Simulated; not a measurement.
# The self-interstitial Sc_i (6-fold void) in MgSc2S4 (Fd-3m) at charge +1, part 2 of 2

Aim: the structure, spin and electronic states of Sc_i (6-fold void) in MgSc2S4 (Fd-3m) with charge +1. The model is a cell of 56 host atoms with 1 Sc put in.

Plane-wave PAW DFT, PBEsol; relaxation and single points of a defect supercell at fixed charge in a uniform background.

So far: The structure; Relaxing the atoms, PBEsol.

## (3) Single point on the relaxed structure

Level of this step: plane-wave PAW DFT, PBEsol; single point of a charged defect supercell on the structure relaxed with PBEsol.

Defect states can disperse in a cell of this size, so the energy is taken again at a 2×2×2 shifted mesh, on the relaxed structure. This run also reports how far each state near the gap is spread, and the spin density at the nuclei.

The sampling is now a 2×2×2 shifted mesh.

qp1_M2.point/input.yaml

```yaml
crystal:
  checkpoint: "../qp1_M2.relax.run"
  host: checkpoint
total_charge: 1
basis:
  ecutwfc: 420
  xc_grid: 2
hamiltonian:
  xc: pbesol
kpoints:
  mp_grid: { grid: [2, 2, 2], shift: [0.5, 0.5, 0.5] }
magnetization:
  spin_polarized: true
  initial_magnetization: 2
  spin_locking: { lock_magnetization: hard }
scf:
  occupations: { method: fermi_dirac, width: 0.01 }
  max_iter: 80
output:
  forces: true
  eigenvalues: true
  charged_corrections:
    epsilon: 6.61
    static_epsilon: 15.67
    defect_position: [0.25, 0.25, 0.007651]
  eigenstates: { localisation: true }
  populations: true
  efg: {}
  band_densities: [{ bands: [v1, v1] }, { bands: [c1, c1] }]
  write_density: true
  write_potential: true
  volumetric_format: npy
checkpoint:
  read: "../qp1_M2.relax.run"
  write: "../qp1_M2.point.run"
  compress: false
  write_wavefunctions: false
  write_every: 100000
```

On the command line:

```bash
$ dft run input.yaml --threads 4 --pin off --max-ram 14131MiB --backend cpu --events-out ev --progress --plain --runs-dir out
```

Numbers of over 12 decimals in the logs are rounded to 6 here.

The log of the run:

```text
[...]
crystal.checkpoint: the structure is that of <dir>, a `relax` run, at its step 33: its result, under pbesol at a charge of 1 e; 57 atoms read, 0 with a starting moment; crystal.structure_sha256 for this input is
[...]
Crystal: 57 atoms, lattice volume = 1184.527 Å³
Basis set: ecut = 420 eV, 23031 PW (Γ), exchange–correlation on 144×144×144 points (8 copies of the dense FFT grid, shifted against one another)
Bands: 287, of which v1, the nominal top of the filled ones, is band 229 counted from 1 (228 counted from 0)
Symmetry: 1 space group operations
[...]
k-points: 4 of 8 (time reversal used)
[...]
Stability of the state it starts from, as read at its close in the collinear treatment: not read negative (Ritz values of 1 − χ₀K, real part plus size of imaginary part, from 1.1 to 1.1, by its mixing steps under no symmetry); [...]
Starting moments: Σ|m| = 2 μB on 57 of 57 sites; this step starts from the density that it was given
[...]
iter 1 solved again at ethr=1.46e-6 eV; its pass at ethr=3.10e-3 eV (dr2=6.68e-3 eV) is discarded
[...]
SCF iter   9: F=-79617.206003 eV  HF=-79617.206003 eV  |F-HF|=1.14e-9  |Δ(HF+E_count)|=   8.82e-9  Δρ=3.42e-7 (↑3.42e-7 ↓2.79e-7)  dr2=7.26e-9  dr2_m=1.26e-10  M=2.000 μB ∫|m|=2.124 μB  ethr=1.79e-11  ⟨swp⟩=7.0  Hψ=11510  notcnv=0
SCF 1 converged in 9 iterations: F = -79617.206003 eV  dr2 = 7.26e-9
[...]
SCF converged after 9 iterations
[...]
Magnetization: 2.0000 μB (230.0000 up, 228.0000 down)
Absolute magnetization: 2.1251 μB (∫|ρ↑−ρ↓|, with the PAW one-centre terms)
[...]
Per-site moments (μB) at R_I (Å): [(0.00492798, 1.006449), (0.00302461, 0.952852), (0.00485205, 1.006102), [... 54 left out ...]
Free energy (F): -79617.206003 eV
[...]
Internal energy: -79617.204012 eV  (E = F + TS)
E sigma→0 (E₀):  -79617.205007 eV
Entropy (-TS):   -0.001991 eV (-0.035 meV/atom)
Fermi energy:    7.940686 (↑ 7.980097, ↓ 7.004103) eV
[...]
--- Forces (eV/Å), atoms counted from 1 ---
  atom   1  Mg    -0.00189380    -0.00642622     0.00033501
  atom   2  Mg    -0.00413639     0.00616451     0.00468674
  [... 1 atom left out ...]
  atom   4  Mg    -0.01383716    -0.01078101    -0.00859861
  atom   5  Mg     0.00923251    -0.01292087    -0.00086863
  [... 11 atoms left out ...]
  atom  17  Sc    -0.00514243     0.01000420    -0.00123952
  [... 3 atoms left out ...]
  atom  21  Sc     0.00445707    -0.00764575    -0.00980700
  [... 3 atoms left out ...]
  atom  25  S     -0.01253539    -0.01679103     0.00599411
  [... 3 atoms left out ...]
  atom  29  S     -0.00627194     0.01560464    -0.01677370
  [... 19 atoms left out ...]
  atom  49  S     -0.00863730    -0.01100294     0.00769680
  [... 3 atoms left out ...]
  atom  53  S     -0.00942813    -0.00839994    -0.00562231
  [... 3 atoms left out ...]
  atom  57  Sc     0.02757605     0.02295091     0.00997970
  max |Σ_I F_I| component: 7.98e-6 eV/Å
--- PAW observables at the nuclei: V_zz in 10²¹ V/m², potentials from the cell's mean, atoms counted from 1 ---
  atom   1  Mg V_zz =    +0.166018   η = 0.2133   by run symmetry: allowed
            electrostatic potential = -1100.976704 V   contact ρ = 7763.374121 e/Å³   contact ρ_s (e/Å³): all electrons +0.205806, valence +0.203281
  [... 4 lines on atoms farther from the defect left out ...]
  atom   4  Mg V_zz =    -2.400853   η = 0.0652   by run symmetry: allowed
[...]
atom   5  Mg V_zz =    -0.442260   η = 0.7859   by run symmetry: allowed
[...]
atom  17  Sc V_zz =    -0.499423   η = 0.7734   by run symmetry: allowed
[...]
atom  21  Sc V_zz =    +2.902823   η = 0.3794   by run symmetry: allowed
[...]
atom  25  S  V_zz =    +0.706074   η = 0.6898   by run symmetry: allowed
[...]
atom  29  S  V_zz =    +3.270700   η = 0.7694   by run symmetry: allowed
[...]
atom  49  S  V_zz =    +1.794470   η = 0.1581   by run symmetry: allowed
[...]
atom  53  S  V_zz =    -2.286777   η = 0.8662   by run symmetry: allowed
[...]
atom  57  Sc V_zz =    +0.577873   η = 0.8298   by run symmetry: allowed
[...]
--- Charged-cell corrections in eV (Makov–Payne, q = +1.000 e, ε = 6.610 of the electrons, 15.670 with the ions) ---
[...]
E_corr1          = +0.292086  (monopole, q²α_M/2εL)
  F Makov-Payne    = n/a  (the rows are of the electrons' constant alone; dft place-levels tells what screens the charge)
[...]
--- Band table (eV; the first three rows and the last of 8) ---
[...]
[... further k-points left out ...]
--- Löwdin populations: 57 sites ---
  site symbol       q [e]    m [muB]
     0     Mg      8.5579     0.0098
     1     Mg      8.5626     0.0053
  [... 1 atom left out ...]
     3     Mg      8.5405     0.0044
     4     Mg      8.5411     0.0096
  [... 11 atoms left out ...]
    16     Sc     10.1981     0.0852
  [... 3 atoms left out ...]
    20     Sc     10.2029     0.1829
  [... 3 atoms left out ...]
    24      S      6.4696    -0.0039
  [... 3 atoms left out ...]
    28      S      6.6531    -0.0036
  [... 19 atoms left out ...]
    48      S      6.6894    -0.0013
  [... 3 atoms left out ...]
    52      S      6.6058    -0.0057
  [... 3 atoms left out ...]
    56     Sc     10.3377     0.4151
  spilling = 0.005213 (of n_electrons = 458.000000)
--- Band densities, each state counted as filled ---
  window                                       electrons  max residual (eV)  cut levels
  bands: [v1, v1]                    1.000000 + 1.000000             1.5e-4           0
  bands: [c1, c1]                    1.000000 + 1.000000             1.5e-4           0
```

Wall time 4.8 min (4 threads of Arm Neoverse V1, shared host); peak memory 6.4 GiB.

Reading the cycles: dr2 is the Hartree energy of the density residual (eV), the measure of convergence; HF is the Harris–Foulkes estimate of the energy, which meets the free energy F at convergence.

Under PBEsol at a 2×2×2 shifted mesh the largest force component on this structure is 0.03 eV/Å.

States next to the filling edge at the first k-point, on the run's own zero (eigenstates.tsv). The participation number counts the atoms that a state is spread over, of 57; bands count from 0.

```csv
spin,band,energy (eV),occupation,participation,largest share on,share
down,222,5.498,1.00,27.0,S52,0.09
down,223,5.664,1.00,34.5,S37,0.05
down,224,5.749,1.00,30.5,S30,0.05
down,225,5.777,1.00,30.6,S30,0.08
down,226,6.015,1.00,35.4,S32,0.06
down,227,6.075,1.00,29.6,S32,0.07
down,228,7.964,0.00,26.8,Sc57,0.10
down,229,8.081,0.00,25.1,Sc57,0.08
down,230,8.085,0.00,24.5,Sc14,0.09
down,231,8.345,0.00,31.0,Sc16,0.06
down,232,8.356,0.00,27.8,Sc16,0.08
up,224,5.740,1.00,30.5,S30,0.05
up,225,5.768,1.00,30.8,S30,0.08
up,226,6.008,1.00,35.5,S32,0.06
up,227,6.069,1.00,29.4,S32,0.07
up,228,7.785,1.00,17.9,Sc57,0.16
up,229,7.928,0.99,21.7,Sc57,0.12
up,230,8.021,0.02,22.3,Sc57,0.11
up,231,8.278,0.00,30.9,Sc23,0.07
up,232,8.303,0.00,26.4,Sc15,0.09
up,233,8.319,0.00,22.3,Sc22,0.10
up,234,8.582,0.00,23.7,Sc21,0.09
```

Under PBEsol at the first k-point of a 2×2×2 shifted mesh, the highest filled state is spin up, spread over 22 of 57 atoms, and the lowest empty one, 0.04 eV above it, is spin down, spread over 27 of 57 atoms.

Valence electrons by atom (Löwdin), nearest atoms first, with the excess over far atoms of the same element, which can also hold differences between inequivalent host sites (the log counts sites from 0):

```csv
atom,distance from the centre (Å),electrons,excess
Sc57,2.05,10.338,0.156
S53,2.20,6.606,-0.091
S29,2.21,6.653,-0.043
S25,2.31,6.470,-0.227
S49,2.36,6.689,-0.007
Sc21,2.36,10.203,0.021
Sc17,2.39,10.198,0.016
Mg1,3.73,8.558,-0.002
```

The largest moments in the atoms' spheres: Sc57 0.23, Sc13 0.10, Sc21 0.10, Sc15 0.10, Sc23 0.10, Sc10 0.06 μB.

Contact couplings A = (2/3) μ0 ge μB gN μN ρs / (2S h), for each element's most abundant magnetic isotope:

```csv
atom,isotope,distance from the centre (Å),contact spin density (e/Å³),A (MHz)
Sc21,45Sc,2.36,-0.0577,-4.7
Sc23,45Sc,5.70,-0.0545,-4.4
Mg1,25Mg,3.73,0.206,-4.2
Mg3,25Mg,6.33,0.203,-4.1
Sc13,45Sc,4.46,-0.0494,-4.0
Sc15,45Sc,4.36,-0.0479,-3.9
Mg4,25Mg,4.00,0.189,-3.8
Mg7,25Mg,5.98,0.177,-3.6
Mg8,25Mg,7.87,0.176,-3.6
Mg6,25Mg,5.95,0.174,-3.5
```

Spin density in the ab plane at fractional z = 0.008, through the centre, with atoms of Mg within 0.45 Å of it.

Ten even steps from '_' (-0.02 × 1e-2 e/Å³) to '@' (1.61 × 1e-2 e/Å³), each cell a mean:
```
______________________....::......__________________________
________________________......______________________________
____________________________________________________________
______________________....__________________________________
____________________....::::..______________________________
______________________........______________________________
........________________....________________________________
............____________..________________________________..
......__......______________________________________________
......____....______________________________________________
..::::..____________________________________________________
::::::..______________..::::..____________________________..
::----::______....__..--++**==::____________......______..::
------::__....::::..::++%%@@##==..______......::--::__..::::
--====::__..------::..--%%@@##==..______....::==++==....::--
--==--..__..--====--..::**##++::..______....::==++==....::--
----::..__..::----::..::++++==::..________....::::..__..::::
......______..........--====--::..__________......______....
__________________....::----::::....________________________
________________________............________________________
____________________________________________________________
________________________..........__________________________
______________________..::::::::....________________________
______________________..::::::::....________________________
```
Columns run along a (10.6 Å), rows up along b (10.6 Å). Atoms in or near the plane, at fractional coordinates: Mg at (0.00, 0.00), Mg at (0.52, 0.51).

Valence density in the ab plane at fractional z = 0.008, through the centre, with atoms of Mg within 0.45 Å of it. It is the smooth field of the valence electrons, not physical close to the nuclei.

Ten steps, logarithmic in the rise over the least value, from '0' (0 e/Å³) to '9' (21 e/Å³), each cell a mean:
```
862000000000000000110000000037
311000000011100001111000000002
001110000011110012221000000000
000110000011110011221000000000
000000000001000001110000000000
000000000000000000000000000000
000000000000000000000000000000
000110000000000000000000011110
001111000011100000000000112211
001111000011110100000000112211
000110000001113662000000011110
000000000000015883000000000000
000000000000003552000000000000
001111000001100111100000011100
011221100011110001110000111110
011111000111100001110000011110
001110000011000000000000000000
000000000000000000000000000000
000000000000000000000000000000
000000000011100000110000000000
000000000112110001111000011100
000000000112110001111000011100
531000000011100000110000000014
972000000000000000000000000048
```
Columns run along a (10.6 Å), rows up along b (10.6 Å). Atoms in or near the plane, at fractional coordinates: Mg at (0.00, 0.00), Mg at (0.52, 0.51).

Electrostatic potential energy in the ab plane at fractional z = 0.008, through the centre, with atoms of Mg within 0.45 Å of it. With pseudopotentials it is smooth inside the atoms' cores, unlike the true potential.

Ten even steps from '0' (-7 eV) to '9' (11 eV), each cell a mean:
```
001689999988889998888999998510
125789999876788987778999998742
677889998765678887667899999877
999889998765678987667999999999
999999999877789998888999999999
999999999988999999999999999999
999889999999999999999999999999
987777899999999999999999887789
876556899998888778899999876678
876556899988764335789999876678
887777899998740001579999987788
998888999998620000479999988899
998888999988740001589999888889
988778899887765445789998876778
887667888766777777889998755578
887667888766788998889998755678
998888998777789999999999877789
999999999888899999999999988999
999999999988899999889999999999
999999999887889987778899999999
889999999876788886567899988888
457899999876788886567899998865
003789999887889987778899998630
001589999988899998888999998500
```
Columns run along a (10.6 Å; values clipped at the 3rd and 97th percentile), rows up along b (10.6 Å). Atoms in or near the plane, at fractional coordinates: Mg at (0.00, 0.00), Mg at (0.52, 0.51).

## (4) Outcome

```
charge                                                                 : +1
total moment                                                           : 2.00 μB, locked in the input
energy over the lowest state of this charge, uncorrected               : 0.06 eV
energy gained in the first finished relaxation of this state as set up : 6.00 eV, from the start as set up
largest displacement from the places given at the start                : 2.06 Å
neighbours of Sc57                                                     : S 2.50, S 2.57, S 2.58, S 2.70, S 2.71, S 2.77 Å
highest filled state at the first k-point                              : spin up, spread over 22 of 57 atoms
lowest empty state at the first k-point                                : 0.04 eV above it, spin down, spread over 27 of 57 atoms
```

At charge +1 the cell relaxes by 6.00 eV from its start (a figure that depends in part on that start) in its first finished relaxation; after the last one (PBEsol) atoms stand up to 2.06 Å from the places given at the start; at the first k-point the highest filled state is spread over 22 of 57 atoms and the lowest empty one lies 0.04 eV above it. Another run of this charge, with another spin or start, lies 0.06 eV lower under PBEsol at a 2×2×2 shifted mesh, a margin that sampling or further relaxation can turn. The energy fell by 5.996 eV from the randomly displaced start; against the sites as typed, Sc57 ends farthest off, by 2.06 Å, once the mean shift is taken out. Sc57 ends 2.05 Å from where it was put, so the defect's name tells the start alone. Under PBEsol the spin or a carrier reads as spread out; as far as it is, those hyperfine couplings shrink as the cell grows and aren't those of a centre alone. Limits: PBEsol makes the gap too small and tends to spread out bound carriers.

[Logs are printed without paths, hosts, clocks, repeated set-up lines and the standing remarks that a program may print on its own settings, such as how far it seeks lower states.]

[Hosts, paths, dates, database ids (printed as entryN), source tags and the programs' standing remarks are cut or masked in the printed files.]

[A defect's name tells the site on which it was built; relaxed atoms can leave that site.]

[For some hosts the program warned that the k-mesh of the response run may be too coarse for force constants and the static dielectric constant; such warnings are not shown here.]
